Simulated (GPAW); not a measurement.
## Dielectric function and optical constants of MnO2 (Pyrolusite)

Aim: the dielectric function of MnO2 (Pyrolusite), and the optical constants that follow from it.

Method: DFT, PBE, plane-wave PAW (GPAW data sets), scalar-relativistic, RPA, optical limit, in GPAW 26.7.0.

This is a report of a sequence of runs, with most program output left out.

### 1. Set-up

Symmetry: P4_2/mnm, No. 136, tetragonal system. The conventional cell has a = 4.398 Å, b = 4.398 Å, c = 2.873 Å, α = 90.00°, β = 90.00°, γ = 90.00°. Nearest to Mn lie 6 O at 1.88 to 1.90 Å. Nearest to O lie 3 Mn at 1.88 to 1.90 Å. Farther neighbours and most contacts between anions are not listed.

Structure file:

```cif
data_structure
_symmetry_space_group_name_H-M 'P 1'
_symmetry_Int_Tables_number 1
_cell_length_a 4.3983
_cell_length_b 4.3983
_cell_length_c 2.8730
_cell_angle_alpha 90.000
_cell_angle_beta 90.000
_cell_angle_gamma 90.000
_cell_volume 55.58
loop_
_atom_site_label
_atom_site_type_symbol
_atom_site_fract_x
_atom_site_fract_y
_atom_site_fract_z
_atom_site_occupancy
Mn1 Mn 0.50000 0.50000 0.50000 1
Mn2 Mn 0.00000 0.00000 0.00000 1
O3 O 0.80515 0.19485 0.50000 1
O4 O 0.69485 0.69485 0.00000 1
O5 O 0.19485 0.80515 0.50000 1
O6 O 0.30515 0.30515 0.00000 1
```

### 2. Ground state

The self-consistent density comes first; it also tells whether there is a gap, which decides the occupations and the need for a Drude term.

This step: DFT, PBE, plane-wave PAW (GPAW data sets), scalar-relativistic, ground state (GPAW 26.7.0).

File gs.py:

```python
from ase import Atoms
from ase.dft.bandgap import bandgap
from gpaw import GPAW, PW, FermiDirac

atoms = Atoms(['Mn', 'Mn', 'O', 'O', 'O', 'O'],
              cell=[[4.39830000, 0.00000000, 0.00000000],
                    [0.00000000, 4.39830000, 0.00000000],
                    [0.00000000, 0.00000000, 2.87300000]],
              scaled_positions=[[0.50000000, 0.50000000, 0.50000000],
                                [0.00000000, 0.00000000, 0.00000000],
                                [0.80515000, 0.19485000, 0.50000000],
                                [0.69485000, 0.69485000, 0.00000000],
                                [0.19485000, 0.80515000, 0.50000000],
                                [0.30515000, 0.30515000, 0.00000000]],
              pbc=[True, True, True])
atoms.set_initial_magnetic_moments([4.0, 4.0, 0.0, 0.0, 0.0, 0.0])
atoms.calc = GPAW(mode=PW(450), xc='PBE', kpts={'size': (5, 5, 8), 'gamma': True},
                  occupations=FermiDirac(0.05), maxiter=150, txt='gs.txt')
print('energy (eV)', atoms.get_potential_energy())
print('Fermi level (eV)', atoms.calc.get_fermi_level())
print('valence electrons', atoms.calc.get_number_of_electrons())
print('gap (eV)', bandgap(atoms.calc, output=None)[0])
print('direct gap (eV)', bandgap(atoms.calc, direct=True, output=None)[0])
print('moments', atoms.get_magnetic_moments().round(3).tolist())
atoms.calc.write('gs.gpw')
```

Launch:

```bash
> OMP_NUM_THREADS=1 python gs.py
```

Wall time 2.1 min (1 thread of Arm Neoverse V1, shared host); peak memory 0.23 GiB.

Read-outs, printed or worked out from the files:

```
energy       : -46.18 eV
Fermi energy : 6.495 eV
electrons    : 54
site moments : 2.684, 2.685, 0.073, 0.073, 0.073, 0.073 μB
```

There are states at the Fermi level within the smearing, so the occupations stay smeared and the carriers get a Drude term.

### 3. Bands for the response

At the fixed density, many empty bands are solved on the mesh of the response, since the spectrum sums over them.

This step: DFT, PBE, plane-wave PAW (GPAW data sets), scalar-relativistic, bands at fixed density (GPAW 26.7.0).

File nscf.py:

```python
from ase.dft.bandgap import bandgap
from gpaw import GPAW, FermiDirac

calc = GPAW('gs.gpw').fixed_density(kpts={'size': (8, 8, 12), 'gamma': True}, nbands=54, convergence={'bands': 48},
                                    occupations=FermiDirac(0.05), txt='nscf.txt')
print('gap (eV)', bandgap(calc, output=None)[0])
print('direct gap (eV)', bandgap(calc, direct=True, output=None)[0])
print('top band over the Fermi level (eV)', min(calc.get_eigenvalues(kpt=k)[47] for k in range(len(calc.get_ibz_k_points()))) - calc.get_fermi_level())
calc.write('full.gpw', mode='all')
```

Launch:

```bash
> OMP_NUM_THREADS=1 python nscf.py
```

Elapsed: 5.9 min, on 1 thread; peak memory 0.54 GiB.

### 4. Dielectric function, RPA

Local fields let the induced charge screen the field inside the cell, which as a rule lowers ε, most along directions where the density is uneven.

This step: DFT, PBE, plane-wave PAW (GPAW data sets), scalar-relativistic, RPA, optical limit (GPAW 26.7.0).

File df.py:

```python
from gpaw.response.df import DielectricFunction

df = DielectricFunction('full.gpw', frequencies={'type': 'nonlinear', 'domega0': 0.03, 'omega2': 8},
                        ecut=50,
                        eta=0.2,
                        nbands=48,
                        rate=0.05,
                        txt='df.txt')
for direction in ['x', 'z']:
    df.get_dielectric_function(xc='RPA', direction=direction, filename=f'df_{direction}.csv')
```

Launch:

```bash
> OMP_NUM_THREADS=1 python df.py
```

Run time: 1.8 min. Hardware: 1 thread; peak memory 0.32 GiB.

Some rows of df_x.csv (energy; Re and Im without local fields; Re and Im with them):

```text
0.000000, 83.507913, -0.000000, 83.291608, -0.000000
0.555532, 9.860132, 0.709808, 9.633536, 0.701721
1.143969, 11.591535, 1.993741, 11.326141, 1.958023
1.768324, 11.710914, 6.100920, 11.364272, 5.970286
2.431988, 6.930604, 8.667321, 6.798537, 8.246548
3.138794, 4.949794, 7.542423, 4.955722, 7.351323
3.893091, 3.261527, 6.811463, 3.268991, 6.569995
4.699832, 2.149181, 6.358224, 2.198654, 6.257607
5.564682, 0.128471, 5.709383, 0.166241, 5.599095
6.494155, -0.939036, 4.782882, -0.851107, 4.611157
7.495775, -1.237066, 2.281184, -1.044625, 2.417204
8.578281, -0.196443, 1.151764, -0.154704, 1.302318
9.751884, 0.489881, 0.834184, 0.463542, 0.943496
11.028587, 1.170759, 0.741273, 0.999059, 0.822691
12.422601, 1.416340, 1.074018, 1.279598, 1.053770
13.950874, 1.630105, 1.346552, 1.482550, 1.261971
15.633783, 1.374083, 1.684196, 1.337375, 1.528974
17.496047, 1.313794, 1.646391, 1.225632, 1.430816
19.567954, 0.760613, 2.277175, 0.995201, 1.836522
```

Sum at mesh points, not converged in k. Table of Im ε by photon energy; read off at these points:

```tsv
photon energy (eV)	E ∥ x	E ∥ z
0.50	0.674	0.836
1.00	1.39	1.63
1.50	4.19	4.40
2.00	7.57	7.56
2.36	8.31	8.26
2.50	8.11	8.80
3.00	7.29	8.77
3.50	7.26	8.93
4.00	6.61	8.75
4.29	6.55	9.07
4.50	6.33	8.63
5.00	6.61	7.42
5.50	5.78	6.98
6.00	4.88	6.58
6.50	4.59	6.42
7.00	3.31	5.99
7.50	2.41	3.88
8.00	1.65	2.50
8.50	1.35	1.75
9.00	1.14	1.14
9.50	1.02	0.918
10.00	0.910	0.705
10.50	0.748	0.586
11.00	0.825	0.542
11.50	0.827	0.513
12.00	0.992	0.775
12.50	1.04	0.777
13.00	1.05	0.715
13.50	1.18	0.830
14.00	1.30	0.978
14.50	1.28	1.04
15.00	1.27	1.19
15.50	1.48	1.36
16.00	1.48	1.58
16.50	1.33	1.66
17.00	1.40	1.96
17.50	1.43	1.89
18.00	1.53	2.00
18.50	1.57	2.07
19.00	1.67	1.93
19.50	1.82	1.69
20.00	1.83	1.69
20.50	1.85	1.67
21.00	1.74	1.62
```

Values under 1 per cm are given as 1; sum at mesh points, not converged in k. Table of absorption coefficient by photon energy:

```tsv
photon energy (eV)	E ∥ x (1/cm)	E ∥ z (1/cm)
1	21324	23573
2	2.3e5	2.2e5
3	4.1e5	4.4e5
4	5.8e5	6.7e5
5	8.2e5	8.8e5
6	9.6e5	1.1e6
7	1.1e6	1.4e6
8	8.9e5	1.4e6
9	6.6e5	1.1e6
10	5.2e5	7.2e5
11	4.3e5	3.9e5
12	4.9e5	4.3e5
13	5.5e5	4.2e5
14	7.0e5	5.5e5
15	7.5e5	6.7e5
16	9.7e5	9.4e5
17	9.6e5	1.2e6
18	1.1e6	1.4e6
19	1.3e6	1.7e6
20	1.6e6	1.6e6
21	1.7e6	1.7e6
```

Sum at mesh points, not converged in k. Table of reflectivity at normal incidence by photon energy; read off at these points:

```tsv
photon energy (eV)	E ∥ x (%)	E ∥ z (%)
0.50	26.0	28.5
1.00	28.9	31.1
1.50	32.0	33.8
1.91	33.7	35.0
2.00	33.6	34.8
2.50	32.4	34.9
3.00	30.4	33.9
3.50	30.5	34.0
4.00	29.0	34.0
4.50	29.0	35.6
5.00	31.2	33.5
5.50	32.2	34.8
6.00	31.0	33.4
6.50	34.5	38.0
6.66	35.5	38.1
7.00	34.4	40.5
7.50	34.2	48.6
7.91	31.0	49.0
8.00	29.7	48.7
8.50	21.6	48.0
9.00	15.0	46.1
9.50	10.7	36.4
10.00	7.05	27.4
10.50	3.62	14.2
11.00	3.47	5.36
11.50	3.19	2.04
12.00	4.20	3.01
12.50	4.51	3.23
13.00	4.59	2.52
13.50	5.39	3.27
14.00	6.12	4.16
14.50	6.07	4.57
15.00	5.99	5.49
15.50	7.31	6.51
16.00	7.75	7.91
16.50	6.61	8.38
17.00	6.95	10.5
17.50	7.26	10.8
18.00	7.93	11.6
18.50	8.25	13.4
19.00	9.10	14.7
19.50	10.7	13.0
20.00	11.7	13.1
20.50	13.2	14.0
21.00	13.6	14.4
```

Sum at mesh points, not converged in k. The loss function −Im 1/ε at q → 0 by energy loss; read off at these points:

```tsv
energy loss (eV)	E ∥ x	E ∥ z
0.5	0.00751	0.00716
1.0	0.0115	0.0107
1.5	0.0265	0.0229
2.0	0.0486	0.0411
2.5	0.0765	0.0549
3.0	0.0896	0.0695
3.5	0.108	0.0805
4.0	0.123	0.0929
4.5	0.139	0.109
5.0	0.143	0.129
5.5	0.173	0.143
6.0	0.205	0.151
6.5	0.210	0.153
7.0	0.273	0.156
7.5	0.350	0.170
8.0	0.525	0.223
8.5	0.722	0.291
9.0	0.868	0.434
9.5	0.891	0.743
10.0	0.814	1.26
10.5	0.616	1.63
11.0	0.495	1.05
11.5	0.384	0.560
12.0	0.346	0.454
12.5	0.379	0.510
13.0	0.335	0.373
13.5	0.347	0.316
14.0	0.336	0.319
14.5	0.384	0.309
15.0	0.354	0.301
15.5	0.354	0.303
16.0	0.421	0.329
16.5	0.416	0.321
17.0	0.389	0.341
17.5	0.403	0.394
18.0	0.396	0.387
18.5	0.402	0.421
19.0	0.402	0.487
19.5	0.418	0.544
20.0	0.453	0.547
20.5	0.488	0.569
21.0	0.537	0.595
```

Sum at mesh points, not converged in k. Im ε, E ∥ x against photon energy; read off at these points:

```tsv
photon energy (eV)	without local fields	with local fields
1.0	1.42	1.39
2.0	7.78	7.57
2.4	8.71	8.28
3.0	7.52	7.29
4.0	6.84	6.61
5.0	6.73	6.61
6.0	5.04	4.88
7.0	3.43	3.31
8.0	1.53	1.65
9.0	1.02	1.14
10.0	0.783	0.910
11.0	0.737	0.825
12.0	0.999	0.992
13.0	1.09	1.05
14.0	1.38	1.30
15.0	1.46	1.27
16.0	1.59	1.48
17.0	1.58	1.40
18.0	1.79	1.53
19.0	2.10	1.67
19.7	2.28	1.86
20.0	2.19	1.83
21.0	1.76	1.74
```

Optical constants at common wavelengths, from n + ik = √ε:

```tsv
wavelength (nm)	n x	k x	R (%) x	1/α x	n z	k z	R (%) z	1/α z
1550	3.21	0.146	27.7	844 nm	3.42	0.171	30.1	720 nm
1064	3.39	0.304	29.9	278 nm	3.58	0.322	32.0	263 nm
800	3.49	0.653	32.2	97 nm	3.67	0.645	33.9	99 nm
633	3.38	1.095	33.7	46 nm	3.56	1.049	34.9	48 nm
450	2.71	1.329	30.2	27 nm	3.11	1.398	34.0	26 nm
365	2.51	1.469	30.7	20 nm	2.88	1.537	33.8	19 nm
193	1.44	1.654	33.7	9.3 nm	1.73	1.907	37.6	8.1 nm
```

A polished face would reflect 34 % of daylight and look grey (CIE x = 0.317, y = 0.335 under D65).

### 5. Summary of results

**Reading.** At this level (PBE, RPA) MnO2 is a metal. The mesh is too coarse to trust the carriers' weight, the reflectivity or the colour to better than tens of per cent. A polished face would reflect 34 % of daylight and look grey (CIE x = 0.317, y = 0.335 under D65). The carriers' damping of 0.05 eV is typed, not computed; it shapes the response at the lowest energies. The magnetic state comes from one start and need not be the lowest. The curves end at 21 eV, about where the summed bands run out. In this version of GPAW the matrix elements of the optical limit are incomplete, which can lower ε − 1 by up to a tenth where first-row anions or d states rule, and shift it by more in d metals. GPAW's carrier term has the form −ωp²/(ω + i·rate)², which damps like twice the rate and fails at low energy, so the curves leave the lowest energies out. The sum runs over mesh points 0.18 Å⁻¹ apart with no interpolation, so peaks are partly noise of the mesh, and the Drude plasma energy, a sum over the Fermi surface, isn't converged. Besides steps told in other documents, this task had 1 step that the program refused or didn't finish; those not told in a step above aren't shown.

[Machine, clock and banner lines and Python warnings are left out of the logs.]

[Logs are printed without paths, hosts, clocks, repeated set-up lines and the standing remarks that a program may print on its own settings, such as how far it seeks lower states.]

[Hosts, paths, dates, database ids (printed as entryN), source tags and the programs' standing remarks are cut or masked in the printed files.]
